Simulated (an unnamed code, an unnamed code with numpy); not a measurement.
# PbSe: band edges, effective masses and transport, part 2 of 2

Wanted: the gap, valleys, effective masses and constant-relaxation-time transport of PbSe.

unnamed code; DFT r2SCAN, scalar-relativistic, plane waves, PAW; PAW set soft_1.

So far, gap on the ground-state mesh (eV): step 2 (a first look on a coarse mesh) 0.586; step 3 (relaxing the structure) 0.674; step 4 (tight relaxation) 0.672. The relaxed cell has a = 6.177 Å (conventional setting).

**6. Curvature at the band edges**

Central differences along 13 directions give the curvature at each extremum. Two step lengths are used, which the caption names.

input.yaml reads:

```yaml
crystal:
  lattice:
    - [0.0, 3.0887023307, 3.0887023307]
    - [3.0887023307, 0.0, 3.0887023307]
    - [3.0887023307, 3.0887023307, 0.0]
  atoms:
    - { symbol: Se, position: [0.0, 0.0, 0.0] }
    - { symbol: Pb, position: [0.5, 0.5, 0.5] }
kpoints:
  mp_grid: { grid: [8, 8, 8] }
hamiltonian:
  xc: r2scan
  pseudopotentials: { kind: paw, paw: { folder: soft_1 } }
scf:
  occupations: { method: gaussian, width: 0.01 }
  n_extra_bands: 8
output:
  eigenvalues: true
  eigenstates:
    kpoints:
      - [0.0, 0.0, -0.5]
      - [0.0, 0.003932658, -0.496067342]
      - [0.003932658, 0.0, -0.496067342]
      - [0.003932658, 0.003932658, -0.5]
      - [0.002780809, 0.002780809, -0.494438382]
      - [-0.002780809, 0.002780809, -0.5]
      - [0.002780809, 0.005561618, -0.497219191]
      - [-0.002780809, 0.0, -0.497219191]
      [... 98 more points cut here ...]
checkpoint:
  read: start.run
  write: ck
  compress: false
  write_wavefunctions: false
  write_every: 100000
```

Run with:

```sh
$ dft run input.yaml --threads 4 --pin off --max-ram 9216MiB --backend cpu --events-out ev --progress --plain --runs-dir out
```

Numbers of over 12 decimals in the logs are rounded to 6 here.

Output:

```text
[...]
Crystal: 2 atoms, lattice volume = 58.933 Å³
Basis set: ecut = 500 eV, 1459 PW (Γ), exchange–correlation on 128×128×128 points (64 copies of the dense FFT grid, shifted against one another)
Bands: 23, of which v1, the nominal top of the filled ones, is band 15 counted from 1 (14 counted from 0)
Symmetry: 48 space group operations
[...]
k-points: 29 of 512
[...]
SCF iter   2: F=-17402.404390 eV  HF=-17402.404390 eV  |F-HF|=7.28e-12  |Δ(HF+E_count)|=   7.90e-9  Δρ=1.08e-7  dr2=6.19e-12  dr2_τ=1.51e-12  ethr=1.00e-12  ⟨swp⟩=5.8  Hψ=2528  notcnv=0
SCF 1 converged in 2 iterations: F = -17402.404390 eV  dr2 = 6.19e-12
[...]
SCF converged after 2 iterations
Free energy (F): -17402.404390 eV
[...]
Internal energy: -17402.404390 eV  (E = F + TS)
E sigma→0 (E₀):  -17402.404390 eV
Fermi energy:    8.679701 eV
[...]
--- Band table (eV; the first three rows and the last of 29) ---
  k-point 0: bands = [... 11 lower, 1.9716, 6.4648, 6.4648, 6.4648, 13.3442, 13.3442, 13.3442, 15.3838, ... 4 higher]
  k-point 1: bands = [... 11 lower, 1.5696, 6.5063, 6.5063, 6.7555, 12.3058, 12.6780, 12.6780, 15.1748, ... 4 higher]
  k-point 2: bands = [... 11 lower, 0.6884, 6.6256, 6.6256, 7.3440, 10.8128, 11.5555, 11.5555, 15.3588, ... 4 higher]
  k-point 28: bands = [... 11 lower, 0.2381, 4.1856, 4.1856, 7.5369, 10.5560, 13.6477, 13.6477, 16.5024, ... 4 higher]
```

Wall time 7.1 s (4 threads of Intel Xeon at 2.50GHz (Skylake/Cascade Lake), shared host); peak memory 0.49 GiB.

This step gave:

* gap: 0.6723 eV
* least direct gap at the extrema: 0.6723 eV

Principal masses from central differences at 0.008 and 0.03 1/Å; none where several bands meet, where no mass tensor could be fitted or where the gap at the point is too small for a parabola. Band extrema:

```csv
band,point,k1,k2,k3,valleys in the zone,degeneracy,E - E_VBM (eV),direct gap there (eV),m1 (m_e),m2 (m_e),m3 (m_e),DOS mass of one valley (m_e),conductivity mass (m_e),non-parabolicity (1/eV)
conduction,L,0,0,-0.5,4,1,0.6723,0.6723,0.135,0.135,0.192,0.152,0.15,-
valence,L,0,0,-0.5,4,1,0,0.6723,0.111,0.111,0.248,0.145,0.136,1.2
```

Cartesian directions of the cell. Directional masses, by row:

| band | point | branch from the edge | offset from the edge (eV) | m along 100 (m_e) | m along 010 (m_e) | m along 001 (m_e) | m along 110 (m_e) | m along 101 (m_e) | m along 011 (m_e) | m along 111 (m_e) |
| --- | --- | --- | --- | --- | --- | --- | --- | --- | --- | --- |
| conduction | L | 1 | 0 | 0.15 | 0.15 | 0.15 | 0.169 | 0.135 | 0.135 | 0.14 |
| valence | L | 1 | 0 | 0.136 | 0.136 | 0.136 | 0.175 | 0.111 | 0.111 | 0.118 |

Band alignment, in eV, zero at the valence-band maximum:

```
              energy (eV)
conduction L         0.67
   valence L         0.00
```

The refined gap is 0.672 eV, within a few meV of the value on the ground-state mesh. Spin–orbit coupling is left out, and with these heavy atoms it can move the edges and change the masses.

**7. Transport from the interpolated bands**

Boltzmann transport with one relaxation time: doping only moves the chemical potential, and τ drops out of the Seebeck and Hall coefficients.

This step: DFT r2SCAN, scalar-relativistic, plane waves, PAW; PAW set soft_1 (unnamed code with numpy post-processing).

This step gave:

```
hole density-of-states mass at 300 K     : 0.392 m_e, all valleys
electron density-of-states mass at 300 K : 0.396 m_e, all valleys; rough where light
gap used                                 : 0.6723 eV
```

Rigid bands, constant relaxation time; rows that the mesh does not resolve are left out; x, y and z agree. Transport, by row, the first 40 of 46 rows:

| T (K) | doping (cm^-3, + holes) | mu - E_VBM (eV) | S x (uV/K) | sigma/tau x (1/(Ω m s)) | kappa_e/tau x (W/(m K s)) | S² sigma/tau x (W/(m K² s)) | R_H, B along z (cm³/C) | Lorenz number (1e-8 V²/K²) | conductivity mass (m_e) | minority/majority carriers | mean S with tau ~ 1/DOS (uV/K) |
| --- | --- | --- | --- | --- | --- | --- | --- | --- | --- | --- | --- |
| 300 | -1.00e21 | 1.189 | -27 | 8.94e19 | 6.56e14 | 6.50e10 | -0.00398 | 2.45 | 0.315 | 6.60e-23 | -4.3 |
| 300 | -3.00e20 | 0.9657 | -42.3 | 3.25e19 | 2.36e14 | 5.82e10 | -0.0171 | 2.41 | 0.26 | 1.20e-18 | -12.7 |
| 300 | -1.00e20 | 0.8354 | -66.8 | 1.28e19 | 9.01e13 | 5.73e10 | -0.0575 | 2.34 | 0.219 | 5.70e-16 | -27.8 |
| 300 | -1.00e19 | 0.6971 | -188.7 | 1.60e18 | 9.47e12 | 5.71e10 | -0.609 | 1.97 | 0.176 | 1.20e-12 | -130.4 |
| 300 | -3.00e18 | 0.6573 | -282.7 | 4.96e17 | 2.81e12 | 3.96e10 | -2.04 | 1.89 | 0.171 | 1.90e-11 | -222 |
| 300 | -1.00e18 | 0.6263 | -374.4 | 1.67e17 | 9.31e11 | 2.34e10 | -6.13 | 1.86 | 0.169 | 1.90e-10 | -313 |
| 300 | -1.00e17 | 0.5656 | -571.4 | 1.67e16 | 9.29e10 | 5.46e9 | -61.3 | 1.85 | 0.168 | 1.90e-8 | -509.8 |
| 300 | 1.00e17 | 0.1064 | 570.5 | 1.77e16 | 9.94e10 | 5.76e9 | 59.1 | 1.87 | 0.159 | 1.90e-8 | 515.1 |
| 300 | 1.00e18 | 0.0456 | 373.5 | 1.76e17 | 9.96e11 | 2.46e10 | 5.9 | 1.88 | 0.16 | 1.90e-10 | 318.5 |
| 300 | 3.00e18 | 0.0146 | 282.1 | 5.24e17 | 3.00e12 | 4.17e10 | 1.96 | 1.91 | 0.161 | 1.90e-11 | 227.8 |
| 300 | 1.00e19 | -0.0253 | 188.6 | 1.69e18 | 1.01e13 | 6.02e10 | 0.585 | 1.99 | 0.166 | 1.20e-12 | 135.1 |
| 300 | 1.00e20 | -0.1602 | 68.3 | 1.32e19 | 9.36e13 | 6.15e10 | 0.0542 | 2.37 | 0.214 | 6.50e-16 | 16.9 |
| 300 | 3.00e20 | -0.2743 | 52.3 | 3.16e19 | 2.48e14 | 8.65e10 | 0.0152 | 2.62 | 0.268 | 2.60e-18 | -2.2 |
| 300 | 1.00e21 | -0.4126 | 59.2 | 8.98e19 | 6.58e14 | 3.15e11 | 0.00353 | 2.44 | 0.314 | 3.70e-21 | 0.1 |
| 600 | -1.00e21 | 1.178 | -54.5 | 8.86e19 | 1.31e15 | 2.63e11 | -0.00389 | 2.46 | 0.318 | 2.70e-12 | -10.1 |
| 600 | -3.00e20 | 0.9518 | -83.6 | 3.19e19 | 4.52e14 | 2.23e11 | -0.017 | 2.37 | 0.265 | 7.20e-10 | -29.7 |
| 600 | -1.00e20 | 0.8146 | -128.6 | 1.22e19 | 1.64e14 | 2.02e11 | -0.0566 | 2.24 | 0.231 | 3.10e-8 | -64.5 |
| 600 | -3.00e19 | 0.7126 | -202.8 | 4.05e18 | 5.07e13 | 1.66e11 | -0.198 | 2.09 | 0.209 | 7.30e-7 | -132.3 |
| 600 | -1.00e19 | 0.6422 | -286.5 | 1.40e18 | 1.70e13 | 1.15e11 | -0.601 | 2.02 | 0.201 | 8.60e-6 | -214 |
| 600 | -3.00e18 | 0.5748 | -385.9 | 4.28e17 | 5.17e12 | 6.38e10 | -2.01 | 2.01 | 0.197 | 1.10e-4 | -312.7 |
| 600 | -1.00e18 | 0.5166 | -477.9 | 1.44e17 | 1.91e12 | 3.28e10 | -6.02 | 2.22 | 0.196 | 9.70e-4 | -404.5 |
| 600 | -1.00e17 | 0.4013 | -547.2 | 1.70e16 | 2.01e12 | 5.09e9 | -43.2 | 19.7 | - | 0.083 | -484 |
| 600 | 1.00e17 | 0.2726 | 560.9 | 1.74e16 | 1.99e12 | 5.47e9 | 41.8 | 19.1 | - | 0.083 | 492.8 |
| 600 | 1.00e18 | 0.1574 | 486.1 | 1.47e17 | 2.17e12 | 3.48e10 | 5.78 | 2.45 | 0.191 | 9.70e-4 | 405 |
| 600 | 3.00e18 | 0.0992 | 394.3 | 4.39e17 | 5.95e12 | 6.82e10 | 1.93 | 2.26 | 0.193 | 1.10e-4 | 312.7 |
| 600 | 1.00e19 | 0.0323 | 295.5 | 1.44e18 | 1.97e13 | 1.25e11 | 0.576 | 2.28 | 0.196 | 8.70e-6 | 212.7 |
| 600 | 3.00e19 | -0.0368 | 213.5 | 4.11e18 | 5.89e13 | 1.88e11 | 0.188 | 2.39 | 0.206 | 7.60e-7 | 127.7 |
| 600 | 1.00e20 | -0.1326 | 145.4 | 1.22e19 | 1.93e14 | 2.57e11 | 0.0531 | 2.64 | 0.232 | 3.60e-8 | 52 |
| 600 | 3.00e20 | -0.2469 | 116 | 3.08e19 | 5.26e14 | 4.14e11 | 0.0151 | 2.85 | 0.275 | 1.30e-9 | 9.2 |
| 600 | 1.00e21 | -0.3926 | 97 | 8.70e19 | 1.24e15 | 8.19e11 | 0.00342 | 2.37 | 0.324 | 2.30e-11 | 4 |
| 900 | -1.00e21 | 1.161 | -82.7 | 8.72e19 | 1.94e15 | 5.96e11 | -0.00374 | 2.48 | 0.323 | 1.60e-8 | -18.1 |
| 900 | -3.00e20 | 0.9281 | -123.3 | 3.08e19 | 6.56e14 | 4.69e11 | -0.0165 | 2.36 | 0.274 | 1.10e-6 | -50.7 |
| 900 | -1.00e20 | 0.7794 | -181.8 | 1.15e19 | 2.33e14 | 3.80e11 | -0.055 | 2.25 | 0.245 | 2.20e-5 | -102.5 |
| 900 | -3.00e19 | 0.6571 | -266.3 | 3.68e18 | 7.34e13 | 2.61e11 | -0.191 | 2.21 | 0.23 | 3.60e-4 | -183.9 |
| 900 | -1.00e19 | 0.5628 | -350.4 | 1.27e18 | 3.02e13 | 1.55e11 | -0.575 | 2.65 | 0.223 | 0.0036 | -267.8 |
| 900 | -3.00e18 | 0.4689 | -409 | 4.11e17 | 2.70e13 | 6.87e10 | -1.68 | 7.31 | - | 0.039 | -334.3 |
| 900 | -1.00e18 | 0.3997 | -309.1 | 2.01e17 | 4.36e13 | 1.92e10 | -2.44 | 24.1 | - | 0.23 | -270.5 |
| 900 | -1.00e17 | 0.3484 | -36.6 | 1.55e17 | 5.46e13 | 2.08e8 | -0.681 | 39.1 | - | 0.85 | -59.8 |
| 900 | 1.00e17 | 0.3359 | 47.4 | 1.55e17 | 5.48e13 | 3.48e8 | 0.0557 | 39.4 | - | 0.85 | 7.7 |
| 900 | 1.00e18 | 0.2846 | 329 | 1.96e17 | 4.52e13 | 2.12e10 | 2.06 | 25.6 | - | 0.23 | 239.6 |

Mean of the diagonal. Table of Seebeck coefficient by p-type doping:

| p-type doping (cm^-3) | 300 K (μV/K) | 600 K (μV/K) | 900 K (μV/K) |
| --- | --- | --- | --- |
| 1.0e17 | 570 | 561 | 47.4 |
| 1.0e18 | 374 | 486 | 329 |
| 3.0e18 | 282 | 394 | 440 |
| 1.0e19 | 189 | 296 | 385 |
| 3.0e19 | - | 214 | 303 |
| 1.0e20 | 68.3 | 145 | 224 |
| 3.0e20 | 52.3 | 116 | 174 |
| 1.0e21 | 59.2 | 97 | 131 |

The density of states has structure finer than the step of the table below, so its rows give means over 0.1 eV, whole bins alone (the curve runs from -1.5 to 2.16 eV). Peaks (eV: height): -0.84: 3.51.

Density of states against energy, zero at the valence-band maximum; means over each step:

```
energy (eV)  density of states (states/eV/cell)
       -1.4                                1.18
       -1.3                               0.891
       -1.2                                1.00
       -1.1                                1.16
       -1.0                                1.39
       -0.9                                2.02
       -0.8                                2.25
       -0.7                                1.16
       -0.6                               0.904
       -0.5                               0.745
       -0.4                               0.483
       -0.3                               0.172
       -0.2                              0.0879
       -0.1                              0.0403
        0.0                             0.00720
        0.1                                   0
        0.2                                   0
        0.3                                   0
        0.4                                   0
        0.5                                   0
        0.6                                   0
        0.7                              0.0157
        0.8                              0.0499
        0.9                              0.0888
        1.0                               0.137
        1.1                               0.195
        1.2                               0.270
        1.3                               0.366
        1.4                               0.489
        1.5                               0.701
        1.6                               0.817
        1.7                               0.935
        1.8                                1.05
        1.9                                1.13
        2.0                                1.23
        2.1                                1.46
```

The hot, lightly doped rows show conduction by both carriers. Its onset is set by the gap, which a semilocal level does not get right.

Settings: bands on 16×16×16 points, 940 star functions (5 a point), sums on 99×99×99; no shift of the gap.

The thermal density-of-states mass of electrons, 0.40 mₑ, agrees with 0.38 mₑ from the curvature and the valley count.

**8. Summary of results**

| Item | Value |
| --- | --- |
| gap | 0.672 eV, direct |
| valence-band maximum | L |
| conduction-band minimum | L |
| electron masses (mₑ) | 0.135, 0.135, 0.192 |
| electron valleys | 4 |
| hole masses (mₑ) | 0.111, 0.111, 0.248 |
| hole valleys | 4 |
| Seebeck coefficient at 300 K, n-type 1e19 cm⁻³ (x, y, z) | -189, -189, -189 µV/K |
| Seebeck coefficient at 300 K, p-type 1e19 cm⁻³ (x, y, z) | 189, 189, 189 µV/K |

What this shows: PbSe has a direct gap of 0.67 eV at this level, from L to L, with conductivity masses of 0.15 mₑ (from the curvature) for electrons and 0.14 mₑ for holes. At 1e20 cm⁻³ and 300 K the power factor over τ is about equal for electrons and holes. At low doping and high temperature, carriers excited across this gap cut the Seebeck coefficient and raise the Lorenz number. Between 1e17 and 1e18 cm⁻³ the Seebeck coefficient of holes falls by 197 µV/K, the (k/e) ln 10 = 198 µV/K a decade of a non-degenerate gas. The Lorenz number goes from 1.87 there (1.86 for one parabolic band at constant τ) to 2.44 at 1e21 cm⁻³, near the degenerate limit of 2.44, in 1e-8 V²/K². Semilocal functionals usually give gaps that are too small, and light masses that are too light along with them. Spin–orbit coupling is left out, which can shift and split bands of the heavier elements. The PAW files were made for PBE, whichever functional acts on the valence electrons.

Computed beside measured:

```
                 quantity  measured           r2SCAN
band gap (least gap) (eV)      0.24  0.67 (+0.43 eV)
```

Measured values from pmc:9296461 (2022).

Verdict: The band gap is off by +0.43 eV. An optical gap can lie under the band gap by the exciton's binding. Spin-orbit coupling, left out here, can change the gap with such heavy elements. Zero-point and thermal motion shift the measured gap.

[Launcher and loader lines and one remark on files are left out of these logs.]

[Logs are printed without paths, hosts, clocks, repeated set-up lines and the standing remarks that a program may print on its own settings, such as how far it seeks lower states.]

[Hosts, paths, dates, database ids (printed as entryN), source tags and the programs' standing remarks are cut or masked in the printed files.]
